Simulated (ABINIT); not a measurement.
# Excitons of MgS (Niningerite) on ever denser meshes, part 3 of 3

How far does the k mesh set the exciton binding of MgS (Niningerite)?

ABINIT 10.8.3.22 (patched build); LDA and many-body steps on it, plane waves. Known limits of the many-body steps: not at the basis limit; coarse k mesh; bindings not settled in the k mesh.

So far. Step 7 (Beyond Tamm-Dancoff): The lowest state lies at 4.740 eV, 0.469 eV under the direct gap. Step 10 (Empty states on the mesh, 6×6×6 mesh, 22 bands): On this mesh the gap is 2.644 eV.

## 12. Empty states on the mesh, 8×8×8 mesh, 22 bands

This step: DFT, LDA, plane waves, norm-conserving pseudopotentials.

Input file run.abi:

```
acell 3*1.0 Angstrom
rprim 
  0.000000000000 2.601650000000 2.601650000000
  2.601650000000 0.000000000000 2.601650000000
  2.601650000000 2.601650000000 0.000000000000
ntypat 2
znucl 12 16
natom 2
typat 1 2
xred 
  0.000000000000 0.000000000000 0.000000000000
  0.500000000000 0.500000000000 0.500000000000
pp_dirpath "pseudos"
pseudos "Mg.upf, S.upf"
ecut 38
ngkpt 8 8 8
nshiftk 1
shiftk 0.11 0.21 0.31
kptopt 3
chksymbreak 0
iscf -2
irdden 1
istwfk *1
nband 22
nbdbuf 4
tolwfr 1e-09
nstep 60
prtvol 0
indata_prefix "in"
outdata_prefix "out"
tmpdata_prefix "tmp"
```

On the command line:

```sh
$ abinit run.abi > log
```

Numbers of over 12 decimals in the logs are rounded to 6 here.

The program printed:

```text
.Version 10.8.3.22 of ABINIT. v10.8.2 released Aug 2026.

 Symmetries : space group Fm -3 m (#225); Bravais cF (face-center cubic)
[... echo of the input left out ...]
== DATASET  1 ==================================================================
-   mpi_nproc: 1, omp_nthreads: -1 (-1 if OMP is not activated)

--- !DatasetInfo
iteration_state: {dtset: 1, }
dimensions: {natom: 2, nkpt: 512, mband: 22, nsppol: 1, nspinor: 1, nspden: 1, mpw: 2697, }
cutoff_energies: {ecut:  38.0, pawecutdg:  -1.0, }
[...]
-2.57042   -1.37271   -1.37271   -1.37271   -0.31292    0.14833    0.15083    0.15130
   0.28243    0.43732    0.44033    0.44077    0.52188    0.52682    0.60984    0.62769
   0.62789    0.63315    0.91975    1.08820    1.08938    1.09284
 prteigrs : prtvol=0 or 1, do not print more k-points.

== END DATASET(S) ==============================================================
================================================================================

 -outvars: echo values of variables after computation  --------
            nband          22
             nkpt         512
          spgroup         225
 [... the other variables as echoed above ...]

 Calculation completed.
```

Numbers from this step:

```
gap                                                           : 2.607 eV
k of the valence top                                          : 0.0138, 0.0263, 0.0388
k of the conduction bottom                                    : 0.0138, -0.4737, -0.4612
least direct gap                                              : 3.568 eV
k points computed                                             : 512
lowest point of the top converged band, above the valence top : 13.11 eV
```

On this mesh the gap is 2.607 eV.

## 13. Denser, shifted k mesh (8×8×8)

This step: Bethe-Salpeter equation on LDA with a scissors shift, plane waves, norm-conserving pseudopotentials.

Changes to run.abi since step 12:

```diff
@@ -20,10 +20,23 @@
 chksymbreak 0
-iscf -2
+istwfk *1
+occopt 1
+irdwfk 1
+optdriver 99
+bs_calctype 1
+mbpt_sciss 1.733 eV
+bs_loband 6
+nband 11
+bs_exchange_term 1
+bs_coulomb_term 21
+bs_coupling 0
+bs_algorithm 2
+bs_freq_mesh 0 11 0.1 eV
+zcut 0.15 eV
+ecuteps 3
+ecutwfn 19
+inclvkb 2
+mdf_epsinf 6.51
 irdden 1
-istwfk *1
-nband 22
-nbdbuf 4
-tolwfr 1e-09
-nstep 60
-prtvol 0
+bs_haydock_niter 300
+bs_haydock_tol -0.02 0
 indata_prefix "in"
```

On the command line:

```sh
$ abinit run.abi > log
```

The program printed:

```text
.Version 10.8.3.22 of ABINIT. v10.8.2 released Aug 2026.

 Symmetries : space group Fm -3 m (#225); Bravais cF (face-center cubic)
[... echo of the input left out ...]
== DATASET  1 ==================================================================
-   mpi_nproc: 1, omp_nthreads: -1 (-1 if OMP is not activated)

--- !DatasetInfo
iteration_state: {dtset: 1, }
dimensions: {natom: 2, nkpt: 512, mband: 11, nsppol: 1, nspinor: 1, nspden: 1, mpw: 954, }
cutoff_energies: {ecut:  19.0, pawecutdg:  -1.0, }
[...]
0.1000   5.7494   0.0039   4.7151   0.0018   5.0373   0.0024
   0.2000   5.7533   0.0078   4.7169   0.0036   5.0397   0.0048
[...]
0.8000   5.8329   0.0325   4.7529   0.0146   5.0879   0.0196
   0.9000   5.8560   0.0370   4.7632   0.0165   5.1017   0.0222

== END DATASET(S) ==============================================================
================================================================================

 -outvars: echo values of variables after computation  --------
           etotal      0.0000000000E+00
            nband          11
             nkpt         512
          spgroup         225
 [... the other variables as echoed above ...]

 Calculation completed.
```

This step gave:

```
direct gap of the transition levels : 5.301 eV
transitions in the window           : 4608
Coulomb term of one mesh cell       : 0.2394 eV
```

Mean over the three Cartesian directions of q; broadening 0.15 eV; transition window only. Limits: finite bands, cutoff and mesh; exciton not shown settled in the k mesh. The ε₂ by photon energy; read off at these points:

| photon energy (eV) | BSE | no electron-hole interaction | Kohn-Sham, no shift |
| --- | --- | --- | --- |
| 0.000 | 0 | 0 | 0 |
| 0.250 | 0.00597 | 0.00448 | 0.00978 |
| 0.500 | 0.012 | 0.00897 | 0.0198 |
| 0.750 | 0.0183 | 0.0136 | 0.0303 |
| 1.000 | 0.0249 | 0.0185 | 0.0416 |
| 1.250 | 0.0319 | 0.0235 | 0.0541 |
| 1.500 | 0.0395 | 0.0289 | 0.0681 |
| 1.750 | 0.0479 | 0.0348 | 0.0843 |
| 2.000 | 0.0573 | 0.0412 | 0.104 |
| 2.250 | 0.0681 | 0.0484 | 0.127 |
| 2.500 | 0.0806 | 0.0563 | 0.158 |
| 2.750 | 0.0953 | 0.0655 | 0.199 |
| 3.000 | 0.113 | 0.0760 | 0.261 |
| 3.250 | 0.135 | 0.0885 | 0.384 |
| 3.500 | 0.163 | 0.103 | 0.769 |
| 3.750 | 0.199 | 0.122 | 0.865 |
| 4.000 | 0.249 | 0.144 | 1.15 |
| 4.250 | 0.323 | 0.174 | 2.38 |
| 4.500 | 0.443 | 0.215 | 3.74 |
| 4.750 | 0.716 | 0.280 | 5.93 |
| 5.000 | 1.65 | 0.404 | 8.68 |
| 5.250 | 1.83 | 0.813 | 9.88 |
| 5.500 | 2.94 | 0.851 | 12.9 |
| 5.750 | 6.71 | 1.25 | 15.6 |
| 5.800 | 7.47 | 1.43 | 15.9 |
| 6.000 | 10.3 | 2.47 | 14.8 |
| 6.250 | 14.1 | 3.93 | 11.3 |
| 6.400 | 17.0 | 5.26 | 9.74 |
| 6.500 | 16.8 | 6.07 | 9.29 |
| 6.750 | 13.2 | 8.87 | 8.26 |
| 7.000 | 14.5 | 9.88 | 9.31 |
| 7.250 | 10.2 | 13.2 | 10.7 |
| 7.500 | 7.71 | 15.6 | 10.9 |
| 7.600 | 7.08 | 16.0 | 10.2 |
| 7.750 | 6.14 | 14.6 | 9.23 |
| 8.000 | 5.67 | 11.0 | 7.83 |
| 8.250 | 5.16 | 9.19 | 6.05 |
| 8.500 | 5.83 | 8.21 | 4.89 |
| 8.750 | 6.87 | 9.37 | 3.67 |
| 8.900 | 7.22 | 10.1 | 3.10 |
| 9.000 | 7.01 | 10.9 | 2.75 |
| 9.250 | 6.20 | 10.8 | 2.40 |
| 9.500 | 6.09 | 9.12 | 2.39 |
| 9.750 | 5.34 | 7.67 | 2.09 |
| 10.000 | 4.63 | 5.96 | 1.58 |
| 10.250 | 3.99 | 4.80 | 1.47 |
| 10.500 | 3.28 | 3.59 | 1.25 |
| 10.750 | 2.72 | 2.72 | 1.02 |

## 14. Window without empty bands

Changes to run.abi since step 13:

```diff
@@ -15,6 +15,6 @@
 ecut 38
-ngkpt 8 8 8
+ngkpt 4 4 4
 nshiftk 1
-shiftk 0.11 0.21 0.31
-kptopt 3
+shiftk 0 0 0
+kptopt 1
 chksymbreak 0
@@ -27,16 +27,13 @@
 bs_loband 6
-nband 11
+nband 8
 bs_exchange_term 1
-bs_coulomb_term 21
+bs_coulomb_term 11
 bs_coupling 0
-bs_algorithm 2
-bs_freq_mesh 0 11 0.1 eV
+bs_algorithm 1
+bs_freq_mesh 0 8 0.05 eV
 zcut 0.15 eV
-ecuteps 3
+ecuteps 4
 ecutwfn 19
 inclvkb 2
-mdf_epsinf 6.51
-irdden 1
-bs_haydock_niter 300
-bs_haydock_tol -0.02 0
+irdscr 1
 indata_prefix "in"
```

On the command line:

```sh
$ abinit run.abi > log
```

The program printed:

```text
.Version 10.8.3.22 of ABINIT. v10.8.2 released Aug 2026.

 Symmetries : space group Fm -3 m (#225); Bravais cF (face-center cubic)
================================================================================
 Values of the parameters that define the memory need of the present run
     intxc =       0    ionmov =       0      iscf =       7    lmnmax =       6
     lnmax =       6     mgfft =      30  mpssoang =       3    mqgrid =    3001
     natom =       2  nloc_mem =       1    nspden =       1   nspinor =       1
    nsppol =       1      nsym =      48    n1xccc =    2501    ntypat =       2
    occopt =       1   xclevel =       1
-    mband =           8        mffmem =           1         mkmem =           8
       mpw =         960          nfft =       27000          nkpt =           8
================================================================================
  Rough estimation (10% accuracy) of disk space for files :
================================================================================

--------------------------------------------------------------------------------
------------- Echo of variables that govern the present computation ------------
--------------------------------------------------------------------------------
 -outvars: echo values of preprocessed input variables --------
            acell      1.8897261259E+00  1.8897261259E+00  1.8897261259E+00 Bohr

     bs_algorithm           1
     bs_freq_mesh      0.00000000E+00  2.93994577E-01  1.83746611E-03 Hartree
        bs_loband           6
      chksymbreak           0
             ecut      1.90000000E+01 Hartree
          ecuteps      4.00000000E+00 Hartree
          ecutwfn      1.90000000E+01 Hartree
-          fftalg         112
           irdscr           1
[...]
--- Pseudopotential description ------------------------------------------------
- Mg Generated using ONCVPSP code by D. R. Hamann
- 12.00000  10.00000  180309                  znucl, zion, pspdat
12 -1012 1 -1 1510                            pspcod,pspxc,lmax,lloc,mmax
     nproj     2     2     0
  pspatm : epsatm=    9.23542517
         --- l  ekb(1:nproj) -->
[...]
pspatm: atomic psp has been read  and splines computed

- S Generated using ONCVPSP code by D. R. Hamann
- 16.00000   6.00000  180309                  znucl, zion, pspdat
12 -1012 2 -1 1132                            pspcod,pspxc,lmax,lloc,mmax
     nproj     2     2     2
  pspatm : epsatm=    8.64647033
         --- l  ekb(1:nproj) -->
[...]
1    3.264508    0.889325
             2   -2.858321   -0.603195
 pspatm: atomic psp has been read  and splines computed

   2.86110328E+02                                ecore*ucvol(ha*bohr**3)
--------------------------------------------------------------------------------

 ==== K-mesh for the wavefunctions ====
 Number of points in the irreducible wedge :     8
 Reduced coordinates and weights :

     1)     0.00000000E+00  0.00000000E+00  0.00000000E+00       0.01563
     2)     2.50000000E-01  0.00000000E+00  0.00000000E+00       0.12500
     3)     5.00000000E-01  0.00000000E+00  0.00000000E+00       0.06250
[...]
Together with 48 symmetry operations and time-reversal symmetry
 yields    64 points in the full Brillouin Zone.

 ==== Q-mesh for the screening function ====
 Number of points in the irreducible wedge :     8
 Reduced coordinates and weights :

[...]
7)     5.00000000E-01  5.00000000E-01  0.00000000E+00       0.04688
     8)    -2.50000000E-01  5.00000000E-01  2.50000000E-01       0.09375

 Together with 48 symmetry operations and time-reversal symmetry
 yields    64 points in the full Brillouin Zone.

--- !ERROR
message: |
    BSp%nbnds cannot be smaller than homo
    while BSp%nbnds = 8 and Dtset%nelect =    16.00

--- from the log ---
BSp%nbnds cannot be smaller than homo
    while BSp%nbnds = 8 and Dtset%nelect =    16.00
```

The run stopped with an error.

The program's words: BSp%nbnds cannot be smaller than homo while BSp%nbnds = 8 and Dtset%nelect =    16.00

The fault put into this input: window without empty bands.

## 15. The runs together

| run | mesh | transitions | broadening (eV) | direct gap (eV) | lowest state (eV) | binding (eV) | mesh cell's term (eV) | tallest peak (eV) | height |
| --- | --- | --- | --- | --- | --- | --- | --- | --- | --- |
| excitons | 4×4×4 | 576 | 0.15 | 5.209 | 4.739 | 0.471 | 0.479 | 6.10 | 33.9 |
| triplet (no exchange term) | 4×4×4 | 384 | 0.15 | 5.209 | 4.709 | 0.500 | 0.479 | - | - |
| beyond Tamm-Dancoff | 4×4×4 | 384 | 0.15 | 5.209 | 4.740 | 0.469 | 0.479 | 6.10 | 32.5 |
| RPA with local fields (no direct term) | 4×4×4 | 576 | 0.15 | 5.209 | - | - | - | 7.20 | 23.2 |
| model screening | 4×4×4 | 576 | 0.15 | 5.209 | - | - | 0.479 | 6.20 | 30.8 |
| denser, shifted k mesh (6×6×6) | 6×6×6 | 1944 | 0.15 | 5.370 | - | - | 0.319 | 6.30 | 20.1 |
| denser, shifted k mesh (8×8×8) | 8×8×8 | 4608 | 0.15 | 5.301 | - | - | 0.239 | 6.40 | 17.0 |

## 16. Outcome

- excitons: lowest state 4.739 eV (not settled in the k mesh)
- triplet (no exchange term): lowest state 4.709 eV (not settled in the k mesh)
- beyond Tamm-Dancoff: lowest state 4.740 eV (not settled in the k mesh)
- RPA with local fields (no direct term): tallest peak 7.2 eV
- model screening: tallest peak 6.2 eV
- denser, shifted k mesh (6×6×6): tallest peak 6.3 eV
- denser, shifted k mesh (8×8×8): tallest peak 6.4 eV

What this shows: On the 4×4×4 mesh the lowest exciton lies at 4.739 eV, 0.471 eV below the direct gap; one cell of the mesh carries a screened Coulomb term of 0.48 eV, so this binding is not shown settled. Triplet (no exchange term), against «excitons (4×4×4)»: the lowest state moves by −0.030 eV (keys changed: nband, bs_exchange_term and bs_freq_mesh). Triplets are dark. Beyond Tamm-Dancoff, against «excitons (4×4×4)»: the lowest state stays within 0.01 eV (keys changed: nband, bs_coupling and bs_freq_mesh). RPA with local fields (no direct term), against «excitons (4×4×4)»: the tallest peak goes from 6.10 eV to 7.20 eV (keys changed: bs_coulomb_term, bs_algorithm, bs_haydock_niter and bs_haydock_tol). Model screening, against «excitons (4×4×4)»: the tallest peak goes from 6.10 eV to 6.20 eV (keys changed: bs_coulomb_term, bs_algorithm, irdscr, mdf_epsinf, irdden, bs_haydock_niter and bs_haydock_tol). Denser, shifted k mesh (6×6×6), against «model screening (4×4×4)»: the tallest peak goes from 6.20 eV to 6.30 eV (keys changed: ngkpt, shiftk, kptopt and ecuteps). Denser, shifted k mesh (8×8×8), against «denser, shifted k mesh (6×6×6)»: the tallest peak goes from 6.30 eV to 6.40 eV (keys changed: ngkpt). For «beyond Tamm-Dancoff» the program prints the energy to 0.01 eV alone, so further digits and smaller shifts mean nothing. A rigid shift treats all transitions alike. In the G0W0 table the openings from the upper filled bands to the empty bands at the same k run from +1.60 to +1.82 eV (median +1.75), where the shift is +1.73 eV, so peaks stand off by such differences. Lines within a few meV of each other can be one level split by numerical noise, or distinct levels. Screening is static and electronic alone, and only transitions inside the band window count. The 4×4×4 mesh is coarse for this cell, which bears on the long-range parts of exchange and screening.

[Paths, hosts, dates, memory and timing lines, banners, echoed tables and standing remarks are left out of the program output.]

[Logs are printed without paths, hosts, clocks, repeated set-up lines and the standing remarks that a program may print on its own settings, such as how far it seeks lower states.]

[Runs of the session that timed out or met a known fault of the program may be left out.]

[Hosts, paths, dates, database ids (printed as entryN), source tags and the programs' standing remarks are cut or masked in the printed files.]

[G0W0 gaps are taken among the corrected bands and points alone; a level outside them can change the order at an edge.]

[Where the unnamed code stands beside ABINIT at settings called matched, ABINIT's density can come from a denser mesh and the files from another edition; pairs whose starting gaps differed by over 0.03 eV were left out, so agreement reads better than it is.]
